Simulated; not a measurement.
# Charge state +1 of V_O (site 1) in ZrO2 (P2_1/c)

One charge state (+1) of a vacancy in ZrO2 (P2_1/c), run in a cell of 24 host atoms with 1 O taken out.

Calculated with an electronic-structure code; plane-wave PAW DFT, r2SCAN; relaxation and single points of a defect supercell at fixed charge in a uniform background.

## 1. Set-up

The cell holds 23 atoms: 8 Zr and 15 O. Its edges and angles: a = 7.465 Å, b = 6.781 Å, c = 7.339 Å, α = 63.7°, β = 65.4°, γ = 61.8°. It derives from ZrO2 (space group P2_1/c). Nearest the centre at fractional (0.471, 0.373, 0.696): Zr5 at 2.05 Å, Zr2 at 2.07 Å, Zr7 at 2.16 Å, O12 at 2.55 Å, O23 at 2.58 Å, O11 at 2.80 Å, O10 at 2.80 Å, O21 at 2.85 Å. The cell carries charge +1.

Screening for the image-charge correction: ε∞ = principal values (4.99, 5.46, 5.48), ε0 = principal values (17.55, 22.75, 24.92), computed on the host (DFPT, PBEsol, on the r2SCAN cell), and a cell off the functional's own equilibrium shifts the ionic part.

The cell's shortest repeat is 6.8 Å.

The total moment is held at 1 μB.

## 2. Relaxation, r2SCAN

Each atom starts 0.05 Å or so off its site in a random direction. Forces are taken at one point at (¼, ¼, ¼). The cell holds 1 electron fewer than the neutral one, with a uniform background that keeps it neutral on the whole. The electron count is odd, so at least one spin is unpaired; this run locks the moment at 1 μB.

File qp1_M1.relax/input.yaml:

```yaml
crystal:
  lattice:
    - [-0.87177064, 5.22701853, 5.25741753]
    - [4.28047292, 0.0, 5.2591817]
    - [5.15224356, 5.22701853, 0.00176417]
  atoms:
    - { symbol: Zr, position: [0.01213609, 0.77810413, 0.94575217] }
    - { symbol: Zr, position: [0.51213609, 0.27810413, 0.44575217] }
    - { symbol: Zr, position: [0.05424783, 0.23599239, 0.48786391] }
    - { symbol: Zr, position: [0.55424783, 0.73599239, 0.98786391] }
    - { symbol: Zr, position: [0.44575217, 0.26400761, 0.01213609] }
    - { symbol: Zr, position: [0.94575217, 0.76400761, 0.51213609] }
    - { symbol: Zr, position: [0.48786391, 0.72189587, 0.55424783] }
    - { symbol: Zr, position: [0.98786391, 0.22189587, 0.05424783] }
    - { symbol: O, position: [0.97056554, 0.87345925, 0.19574554] }
    - { symbol: O, position: [0.30425446, 0.03977033, 0.02943446] }
    - { symbol: O, position: [0.80425446, 0.53977033, 0.52943446] }
    - { symbol: O, position: [0.36453415, 0.65755895, 0.89283789] }
    - { symbol: O, position: [0.86453415, 0.15755895, 0.39283789] }
    - { symbol: O, position: [0.39283789, 0.08506901, 0.36453415] }
    - { symbol: O, position: [0.89283789, 0.58506901, 0.86453415] }
    - { symbol: O, position: [0.10716211, 0.41493099, 0.13546585] }
    - { symbol: O, position: [0.60716211, 0.91493099, 0.63546585] }
    - { symbol: O, position: [0.13546585, 0.84244105, 0.60716211] }
    - { symbol: O, position: [0.63546585, 0.34244105, 0.10716211] }
    - { symbol: O, position: [0.19574554, 0.46022967, 0.47056554] }
    - { symbol: O, position: [0.69574554, 0.96022967, 0.97056554] }
    - { symbol: O, position: [0.02943446, 0.12654075, 0.80425446] }
    - { symbol: O, position: [0.52943446, 0.62654075, 0.30425446] }
  host:
    repeats: [1, 1, 1]
    atoms:
      - { symbol: Zr, position: [0.01213609, 0.77810413, 0.94575217] }
      - { symbol: Zr, position: [0.51213609, 0.27810413, 0.44575217] }
      # ... 22 more atoms of the perfect host
total_charge: 1
basis:
  ecutwfc: 500
  xc_grid: 2
hamiltonian:
  xc: r2scan
  pseudopotentials: { kind: paw, paw: { folder: soft_1 } }
kpoints:
  mp_grid: { grid: [1, 1, 1], shift: [0.25, 0.25, 0.25] }
magnetization:
  spin_polarized: true
  initial_magnetization: 1
  spin_locking: { lock_magnetization: hard }
scf:
  occupations: { method: fixed }
  max_iter: 80
output:
  forces: true
  charged_corrections:
    epsilon: [[5.41, 0.0, 0.17], [0.0, 5.46, 0.0], [0.17, 0.0, 5.06]]
    static_epsilon: [[24.57, 0.0, 1.56], [0.0, 22.75, 0.0], [1.56, 0.0, 17.9]]
    defect_position: [0.470566, 0.373459, 0.695746]
relax:
  f_tol: 0.02
  max_steps: 80
  random_displacement: { amplitude: 0.05, seed: 7218 }
checkpoint:
  write: "../qp1_M1.relax.run"
  compress: false
  write_wavefunctions: true
  write_every: 100000
```

Started as:

```bash
> dft run input.yaml --threads 4 --pin off --max-ram 7536MiB --backend cpu --events-out ev --progress --plain --runs-dir out
```

Numbers of over 12 decimals in the logs are rounded to 6 here.

The log of the run:

```text
[... repeated set-up lines and file paths are left out, and long positions are rounded to six places ...]
Warning: This run holds its total moment fixed (magnetization.spin_locking.lock_magnetization: hard) and mixes its density by anderson or broyden (scf.mixing.algorithm, typed or taken by auto). [...]
Engine: dft, aarch64-unknown-linux-gnu
Pseudopotentials: kind: paw
Pseudopotential: Zr, paw, valence charge 12, recommended cutoff 500 eV (meta_gga), soft_1/Zr.paw
Pseudopotential: O, paw, valence charge 6, recommended cutoff 500 eV (meta_gga), soft_1/O.paw
Functional definition: r2SCAN
  parameter k0 = 0.174
  parameter k1 = 0.065
  parameter a1 = 4.9479
  exchange = r2scan_x(k0 = k0, k1 = k1, a1 = a1)
  correlation = r2scan_c
Crystal: 23 atoms, lattice volume = 283.190 Å³
Basis set: ecut = 500 eV, 7211 PW (Γ), exchange–correlation on 120×100×108 points (8 copies of the dense FFT grid, shifted against one another)
Bands: 116, of which v1, the nominal top of the filled ones, is band 93 counted from 1 (92 counted from 0)
Symmetry: 1 space group operations
k-points: 1
Non-local potential: Zr, projectors of the file, l = 0: 3, l = 1: 2, l = 2: 2, l = 3: 1
Non-local potential: O, projectors of the file, l = 0: 2, l = 1: 2, l = 2: 1
PAW form: soft (Blöchl's): semilocal exchange-correlation on the pseudo side does not see the compensation charge
PAW frozen core: Zr, regenerated for the run's functional (the file was generated under x = pbe(κ = 0.804, μ = 0.219515), c = pbe(β = 0.066725))
PAW frozen core: O, regenerated for the run's functional (the file was generated under x = pbe(κ = 0.804, μ = 0.219515), c = pbe(β = 0.066725))
PAW one-centre angular grid: Zr, 590 points (default); XC on 160 Gauss nodes
PAW one-centre angular grid: O, 302 points (default); XC on 160 Gauss nodes
Initial density: superposition of atomic densities (chi_scale 0.1, normalization cell, long waves kept (reshape's long-wave potential 0.10 eV rms))
Starting moments: Σ|m| = 1 μB on 23 of 23 sites
Initial wavefunctions: pseudopotential atomic-orbital guess
Functional: x = r2scan, c = r2scan; τ floored in thin density (d = 2e-4 eV/Å³)
SCF iter   1: F=—  HF=-42144.986641 eV  |F-HF|=—  |Δ(HF+E_count)|=         —  Δρ=3.40e-2 (↑3.10e-2 ↓3.40e-2)  dr2=1.21e1  dr2_τ=5.04e-1  dr2_m=8.12e-2  M=1.000 μB ∫|m|=1.044 μB  β_m=1.20  ethr=3.10e-3  ⟨swp⟩=4.0  Hψ=644  notcnv=0  defer=40
preconditioner: auto → Resta (q_TF=auto, 2.541 Å⁻¹)  ε∞=5.1  [insulator: Δε(μ)=1.605 eV  Ē_g=12.005 eV  n_scr=70 (ndim 8)  ℏωp=24.3 eV  f_vac=0.000  ε∞_Penn≈5.1]
spin=Collinear: Resta preconditioning applied to the charge; magnetization (m = ρ↑ − ρ↓) channel mixes plain (no charge-response kernel on spin).
SCF iter   2: F=—  HF=-42144.913399 eV  |F-HF|=—  |Δ(HF+E_count)|=   7.32e-2  Δρ=2.20e-2 (↑2.20e-2 ↓2.20e-2)  dr2=5.32e0  dr2_τ=7.70e-2  dr2_m=1.11e-3  M=1.000 μB ∫|m|=1.070 μB  β_m=1.20  ethr=3.10e-3  ⟨swp⟩=3.5  Hψ=370  notcnv=0  defer=40  κ⁻¹=1.0e0(r=1)
SCF iter   3: F=—  HF=-42145.508417 eV  |F-HF|=—  |Δ(HF+E_count)|=   5.95e-1  Δρ=1.32e-2 (↑1.32e-2 ↓1.32e-2)  dr2=1.61e0  dr2_τ=4.52e-2  dr2_m=9.33e-4  M=1.000 μB ∫|m|=1.047 μB  β_m=1.20  ethr=2.88e-3  ⟨swp⟩=3.0  Hψ=350  notcnv=0  defer=41  κ⁻¹=1.2e-1(r=2)
SCF iter   4: F=—  HF=-42145.679392 eV  |F-HF|=—  |Δ(HF+E_count)|=   1.71e-1  Δρ=6.17e-3 (↑6.07e-3 ↓6.17e-3)  dr2=3.64e-1  dr2_τ=5.70e-3  dr2_m=4.49e-4  M=1.000 μB ∫|m|=1.051 μB  β_m=1.20  ethr=8.73e-4  ⟨swp⟩=4.0  Hψ=314  notcnv=0  defer=43  κ⁻¹=3.7e-2(r=3)
SCF iter   5: F=—  HF=-42145.675522 eV  |F-HF|=—  |Δ(HF+E_count)|=   3.87e-3  Δρ=2.08e-3 (↑2.08e-3 ↓2.07e-3)  dr2=3.79e-2  dr2_τ=6.97e-4  dr2_m=1.64e-4  M=1.000 μB ∫|m|=1.046 μB  β_m=1.20  ethr=1.97e-4  ⟨swp⟩=3.5  Hψ=298  notcnv=0  defer=43  κ⁻¹=3.4e-3(r=4)
SCF iter   6: F=—  HF=-42145.684205 eV  |F-HF|=—  |Δ(HF+E_count)|=   8.68e-3  Δρ=1.45e-3 (↑1.45e-3 ↓1.45e-3)  dr2=1.63e-2  dr2_τ=3.23e-4  dr2_m=3.92e-5  M=1.000 μB ∫|m|=1.045 μB  β_m=1.20  ethr=2.05e-5  ⟨swp⟩=2.0  Hψ=228  notcnv=0  defer=43  κ⁻¹=8.5e-4(r=5)
SCF iter   7: F=—  HF=-42145.690453 eV  |F-HF|=—  |Δ(HF+E_count)|=   6.25e-3  Δρ=3.92e-4 (↑3.92e-4 ↓3.70e-4)  dr2=1.39e-3  dr2_τ=2.86e-5  dr2_m=2.17e-5  M=1.000 μB ∫|m|=1.045 μB  β_m=1.20  ethr=8.80e-6  ⟨swp⟩=3.5  Hψ=388  notcnv=0  defer=43  κ⁻¹=1.2e-4(r=6)
SCF iter   8: F=—  HF=-42145.691007 eV  |F-HF|=—  |Δ(HF+E_count)|=   5.54e-4  Δρ=2.58e-4 (↑2.56e-4 ↓2.58e-4)  dr2=5.61e-4  dr2_τ=1.16e-5  dr2_m=8.63e-7  M=1.000 μB ∫|m|=1.045 μB  β_m=1.20  ethr=7.51e-7  ⟨swp⟩=2.0  Hψ=218  notcnv=0  defer=43  κ⁻¹=4.3e-5(r=7)
SCF iter   9: F=—  HF=-42145.691249 eV  |F-HF|=—  |Δ(HF+E_count)|=   2.42e-4  Δρ=1.09e-4 (↑1.06e-4 ↓1.09e-4)  dr2=8.04e-5  dr2_τ=2.35e-6  dr2_m=3.75e-7  M=1.000 μB ∫|m|=1.045 μB  β_m=1.20  ethr=3.03e-7  ⟨swp⟩=2.5  Hψ=398  notcnv=0  defer=43  κ⁻¹=6.2e-6(r=8)
SCF iter  10: F=—  HF=-42145.691304 eV  |F-HF|=—  |Δ(HF+E_count)|=   5.40e-5  Δρ=4.70e-5 (↑4.66e-5 ↓4.70e-5)  dr2=1.66e-5  dr2_τ=5.42e-7  dr2_m=6.40e-8  M=1.000 μB ∫|m|=1.045 μB  β_m=1.20  ethr=4.35e-8  ⟨swp⟩=2.5  Hψ=375  notcnv=0  defer=43  κ⁻¹=3.2e-6(r=8)
SCF iter  11: F=-42145.691312 eV  HF=-42145.691311 eV  |F-HF|=1.45e-6  |Δ(HF+E_count)|=   7.13e-6  Δρ=2.33e-5 (↑2.33e-5 ↓2.32e-5)  dr2=4.82e-6  dr2_τ=8.36e-8  dr2_m=1.55e-8  M=1.000 μB ∫|m|=1.045 μB  ethr=5.41e-9  ⟨swp⟩=3.5  Hψ=611  notcnv=0
SCF 1 converged in 11 iterations: F = -42145.691312 eV  dr2 = 4.82e-6
  greatest PAW one-centre occupation: 1.005 electrons in one spin orbital (limit 2), on the Zr atom at site 6 (counted from 0), in its partial waves of l = 0
relax step   1: F+E_penalty+E_count = -42145.69131210 eV  Δ(F+E_penalty+E_count) = +0.000e0 eV  max|allowed force component| = 2.336e0 eV/Å  Δτ_max = 0.0000 Å  (11 SCF iters, dr2 threshold 1.00e-5 eV, accepted)
[... the SCF cycles and remarks between the steps are left out from here to the last step ...]
relax step   2: F+E_penalty+E_count = -42146.37201903 eV  Δ(F+E_penalty+E_count) = -6.807e-1 eV  max|allowed force component| = 2.074e0 eV/Å  Δτ_max = 0.1987 Å  (8 SCF iters, dr2 threshold 1.00e-4 eV, accepted)
relax step   3: F+E_penalty+E_count = -42146.76780437 eV  Δ(F+E_penalty+E_count) = -3.958e-1 eV  max|allowed force component| = 1.551e-1 eV/Å  Δτ_max = 0.1449 Å  (8 SCF iters, dr2 threshold 1.00e-4 eV, accepted)
relax step   4: F+E_penalty+E_count = -42146.76691287 eV  Δ(F+E_penalty+E_count) = +8.915e-4 eV  max|allowed force component| = 2.500e-1 eV/Å  Δτ_max = 0.1264 Å  (10 SCF iters, dr2 threshold 1.50e-6 eV, rejected (line search))
[...]
SCF iter   5: F=—  HF=-42146.788989 eV  |F-HF|=—  |Δ(HF+E_count)|=   1.39e-6  Δρ=1.45e-5 (↑1.42e-5 ↓1.45e-5)  dr2=1.76e-6  dr2_τ=2.78e-8  dr2_m=2.15e-9  M=1.000 μB ∫|m|=1.044 μB  β_m=1.20  ethr=3.13e-9  ⟨swp⟩=3.0  Hψ=372  notcnv=0  defer=38  κ⁻¹=2.0e-4(r=4)
SCF iter   6: F=—  HF=-42146.788990 eV  |F-HF|=—  |Δ(HF+E_count)|=   3.99e-7  Δρ=5.31e-6 (↑5.31e-6 ↓5.30e-6)  dr2=2.35e-7  dr2_τ=4.13e-9  dr2_m=1.70e-9  M=1.000 μB ∫|m|=1.044 μB  β_m=1.20  ethr=9.52e-10  ⟨swp⟩=2.0  Hψ=331  notcnv=0  defer=38  κ⁻¹=4.3e-5(r=5)
SCF iter   7: F=-42146.788990 eV  HF=-42146.788990 eV  |F-HF|=1.90e-8  |Δ(HF+E_count)|=   8.65e-8  Δρ=2.89e-6 (↑2.86e-6 ↓2.89e-6)  dr2=6.74e-8  dr2_τ=1.14e-9  dr2_m=1.77e-10  M=1.000 μB ∫|m|=1.044 μB  ethr=5.41e-11  ⟨swp⟩=4.5  Hψ=660  notcnv=0
SCF 6 converged in 7 iterations: F = -42146.788990 eV  dr2 = 6.74e-8
relax step   6: F+E_penalty+E_count = -42146.78898961 eV  Δ(F+E_penalty+E_count) = -3.374e-4 eV  max|allowed force component| = 1.221e-2 eV/Å  Δτ_max = 0.0093 Å  (7 SCF iters, accepted)
NSCF: frozen V_eff on 1 k-points
the band table was solved once a step of the walk had ended and its energy, with any forces and stress, was formed, with the checks that follow a solve (1223 applications of the Hamiltonian). They found nothing against the state; [...]
iter 1 solved again at ethr=3.64e-11 eV; its pass at ethr=3.10e-3 eV (dr2=6.74e-8 eV) is discarded
SCF iter   1: F=—  HF=-42146.788990 eV  |F-HF|=—  |Δ(HF+E_count)|=         —  Δρ=2.88e-6 (↑2.85e-6 ↓2.88e-6)  dr2=6.74e-8  dr2_τ=1.14e-9  dr2_m=1.76e-10  M=1.000 μB ∫|m|=1.044 μB  β_m=1.20  ethr=3.64e-11  ⟨swp⟩=1.0  Hψ=650  notcnv=0
SCF iter   2: F=-42146.788990 eV  HF=-42146.788990 eV  |F-HF|=1.34e-8  |Δ(HF+E_count)|=   1.35e-8  Δρ=2.16e-6 (↑2.14e-6 ↓2.16e-6)  dr2=4.01e-8  dr2_τ=6.13e-10  dr2_m=1.70e-11  M=1.000 μB ∫|m|=1.044 μB  ethr=3.64e-11  ⟨swp⟩=3.5  Hψ=533  notcnv=0
SCF 7 converged in 2 iterations: F = -42146.788990 eV  dr2 = 4.01e-8
NSCF: frozen V_eff on 1 k-points
the band table was solved once a step of the walk had ended and its energy, with any forces and stress, was formed, with the checks that follow a solve (900 applications of the Hamiltonian). They found nothing against the state; [...]
SCF converged after 2 iterations
Stability not checked: this state was not tested for a lower state beside it, because the mixer in use, unlike msr1, does not test its closes by its own steps (another_mixer; see scf.mixing.algorithm and scf.lower_state_search)
Magnetization: 1.0000 μB (93.0000 up, 92.0000 down)
Absolute magnetization: 1.0507 μB (∫|ρ↑−ρ↓|, with the PAW one-centre terms)
Spin contamination: 0.0019 ħ² per cell (⟨S²⟩ above its minimum at these occupations)
Per-site moments (μB) at R_I (Å): [(0.000959784, 0.849236), (0.063173, 0.844505), (0.00123345, 0.836627), [... 20 left out ...]
Free energy (F): -42146.788990 eV
Harris-Foulkes:  -42146.788990 eV  (|F-HF|=1.34e-8)
Internal energy: -42146.788990 eV  (E = F + TS)
E sigma→0 (E₀):  -42146.788990 eV
Fermi energy:    12.102524 (↑ 12.102524, ↓ 9.480599) eV
--- Per-component energies (eV) ---
  E_band       = -981.814703
  E_kinetic    = 5063.606603
  E_local      = -10143.405459  (includes V_loc(G=0)·N_el)
  E_nonlocal   = 1344.862783
  E_hartree    = 3573.328179
  E_xc         = -2262.762577
  E_vxc        = -3158.181519  (∫ρ·V_xc dr)
  E_paw        = -26311.920599  (= ΣΔE_a)
  E_vpaw       = -1428.449935  (= ΣTr[D̂ρ^β])
  E_aug_tail   = 0.003979  (compensation charges beyond the density's cutoff)
  E_vtau       = 193.094006  (kinetic-family band-sum trace: ∫τ·v_τ [+ j·A + Jᵃ·Aᵃ] dr)
  E_ewald      = -13408.704848
  E_core_change = -1.797051  (= ΣΔE_core)
  E_smearing   = -0.000000  (= −TS)
  E_closure    = 0.000000  (closes the sum)
  E_deformation_potential = 19.781942  (in the stress; not in F)
  Σ components = -42146.788990   (vs F -42146.788990, Δ=0.00e0)
--- Forces (eV/Å), atoms counted from 1 ---
  atom   1  Zr    -0.00464186     0.00419062     0.00300339
  atom   2  Zr    -0.00128037     0.00947889     0.00789767
  atom   3  Zr     0.00330864     0.00983758     0.00413130
  atom   4  Zr     0.00036332     0.00217346     0.00340591
  atom   5  Zr    -0.00066823     0.00033838    -0.00031243
  atom   6  Zr    -0.00181463     0.00363209    -0.00508225
  atom   7  Zr     0.00380883     0.00489701    -0.00089122
  atom   8  Zr    -0.00113385     0.00187390     0.00072492
  atom   9  O     -0.00179896    -0.00157534     0.00213658
  atom  10  O      0.00078345    -0.00513727    -0.00011114
  atom  11  O     -0.00207770    -0.00129931    -0.00153167
  atom  12  O      0.00100344    -0.00220956    -0.00171766
  atom  13  O      0.00128974    -0.00051205    -0.00592839
  atom  14  O     -0.00418436    -0.00046413    -0.00054220
  atom  15  O     -0.00262274    -0.00310574    -0.00098480
  atom  16  O      0.00116006    -0.00185909     0.00030417
  atom  17  O     -0.00262847    -0.00067199     0.00450049
  atom  18  O      0.00379934     0.00040386    -0.00130452
  atom  19  O      0.00344173    -0.00069749    -0.00231665
  atom  20  O      0.00291256    -0.01220207    -0.00317163
  atom  21  O      0.00271593    -0.00254920     0.00669190
  atom  22  O      0.00166868    -0.00316100    -0.00359383
  atom  23  O     -0.00220788    -0.00078937    -0.00615879
  max |Σ_I F_I| component: 1.20e-3 eV/Å
--- Charged-cell corrections in eV (Makov–Payne, q = +1.000 e, ε = [[24.570, 0.000, 1.560], [0.000, 22.750, 0.000], [1.560, 0.000, 17.900]]) ---
  F (periodic)     = -42146.788990  (uncorrected; the corrections below are reported, never added to it)
  E_corr1          = +0.146547  (monopole, q²α_M/2ε̄L, of the cell on which ε is isotropic)
  F Makov-Payne    = -42146.642443  (F + E_corr1; no measured alignment; for a localised charge, not one spread in a band: unchecked)
  no potential alignment in this run, which stands beside a crystal: run the host's input off dft write-host-input, and read the two finished runs by dft place-levels (neither reads a slab, a wire or a sheet, whose cell leaves a vacuum)
--- Band table (eV) ---
  k-point 0 ↑: bands = ["-39.3621", "-39.3161", "-39.2848", "-39.2307", [... 108 left out ...] "16.4992", "16.6666", "16.6942", "16.9440"]
  k-point 0 ↓: bands = ["-39.3498", "-39.2370", "-39.2141", "-39.2040", [... 108 left out ...] "16.5457", "16.7176", "16.8047", "17.0385"]
--- Relaxed structure (6 steps of the walk, 5 accepted, 0 SCFs on fresh bases) ---
  F+E_penalty+E_count = -42146.78898961 eV   max|allowed force component| = 1.221e-2 eV/Å
  atoms:
    - { symbol: Zr, position: [0.007713, 0.778491, 0.949362] }
    - { symbol: Zr, position: [0.514800, 0.277326, 0.436410] }
    - { symbol: Zr, position: [0.045577, 0.240244, 0.494952] }
    - { symbol: Zr, position: [0.555366, 0.733472, 0.985051] }
    - { symbol: Zr, position: [0.441864, 0.257910, 0.026985] }
    - { symbol: Zr, position: [0.944587, 0.765000, 0.515735] }
    - { symbol: Zr, position: [0.483227, 0.736474, 0.549125] }
    - { symbol: Zr, position: [0.990962, 0.220543, 0.055295] }
    - { symbol: O, position: [0.949052, 0.876970, 0.202626] }
    - { symbol: O, position: [0.305274, 0.031832, 0.039021] }
    - { symbol: O, position: [0.794649, 0.527436, 0.554063] }
    - { symbol: O, position: [0.376157, 0.633468, 0.883025] }
    - { symbol: O, position: [0.863629, 0.158200, 0.395372] }
    - { symbol: O, position: [0.395341, 0.088215, 0.360112] }
    - { symbol: O, position: [0.888800, 0.583396, 0.870516] }
    - { symbol: O, position: [0.107660, 0.414469, 0.136219] }
    - { symbol: O, position: [0.601753, 0.922211, 0.638609] }
    - { symbol: O, position: [0.136554, 0.842342, 0.606760] }
    - { symbol: O, position: [0.633660, 0.342444, 0.111036] }
    - { symbol: O, position: [0.199560, 0.465846, 0.467638] }
    - { symbol: O, position: [0.695534, 0.975937, 0.948711] }
    - { symbol: O, position: [0.054156, 0.112645, 0.805311] }
    - { symbol: O, position: [0.538543, 0.619874, 0.311040] }
```

Run time: 47 s. Hardware: 4 threads of Arm Neoverse V1, shared host; peak memory 0.88 GiB.

The steps of the relaxation:

```tsv
step	energy less that of the first step (eV)	largest force component (eV/Å)
1	0.0000	2.3358
2	-0.6807	2.0735
3	-1.0765	0.1551
4	-1.0756	0.2500
5	-1.0973	0.0328
6	-1.0977	0.0122
```

Relaxation step 4 was tried and not accepted.

The atoms that moved most (Å, from the sites as typed, ahead of the random displacement, the mean shift of all atoms taken out):

```tsv
atom	dx	dy	dz	length
O12	-0.169	0.002	-0.059	0.179
O22	-0.080	0.127	0.063	0.163
O21	-0.050	-0.123	0.088	0.159
O11	0.078	0.071	-0.109	0.152
O9	0.064	-0.084	-0.089	0.138
Zr7	0.035	-0.059	0.058	0.090
Zr5	0.049	0.050	-0.046	0.084
O23	-0.006	0.075	0.019	0.078
```

Final coordinates:

```xyz
23
Lattice="-0.8718 5.2270 5.2574 4.2805 0.0000 5.2592 5.1522 5.2270 0.0018" Properties=species:S:1:pos:R:3 pbc="T T T"
Zr    8.2169    5.0026    4.1365
Zr    2.9868    4.9720    4.1658
Zr    3.5387    2.8254    1.5040
Zr    7.7307    8.0518    6.7790
Zr    0.8578    2.4507    3.6795
Zr    5.1083    7.6331    8.9903
Zr    5.5604    5.3961    6.4147
Zr    0.3650    5.4688    6.3699
O     3.9705    6.0198    9.6021
O     0.0712    1.7996    1.7724
O     4.4196    7.0497    6.9527
O     6.9332    6.5818    5.3107
O     1.9613    6.5808    5.3732
O     1.8883    3.9488    2.5430
O     6.2075    9.1960    7.7425
O     2.3821    1.2748    2.7460
O     6.7132    6.4834    8.0149
O     6.6128    3.8853    5.1490
O     1.4855    3.8925    5.1326
O     4.2295    3.4875    3.5000
O     8.4591    8.5945    8.7910
O     4.5841    4.4925    0.8786
O     3.7864    4.4408    6.0919
```

The largest force component ends at 0.0122 eV/Å, within the tolerance of 0.02 eV/Å. The energy fell by 1.10 eV, counted from the randomly displaced start.

Neighbours of the ideal centre at the end:

```tsv
atom	distance (Å)
Zr2	2.128
Zr5	2.146
Zr7	2.239
O12	2.379
O23	2.539
O11	2.711
O21	2.724
O20	2.826
O10	2.859
```

(Part 1 of 2 ends here.)

[Logs are printed without paths, hosts, clocks, repeated set-up lines and the standing remarks that a program may print on its own settings, such as how far it seeks lower states.]

[Hosts, paths, dates, database ids (printed as entryN), source tags and the programs' standing remarks are cut or masked in the printed files.]

[A defect's name tells the site on which it was built; relaxed atoms can leave that site.]

[For some hosts the program warned that the k-mesh of the response run may be too coarse for force constants and the static dielectric constant; such warnings are not shown here.]
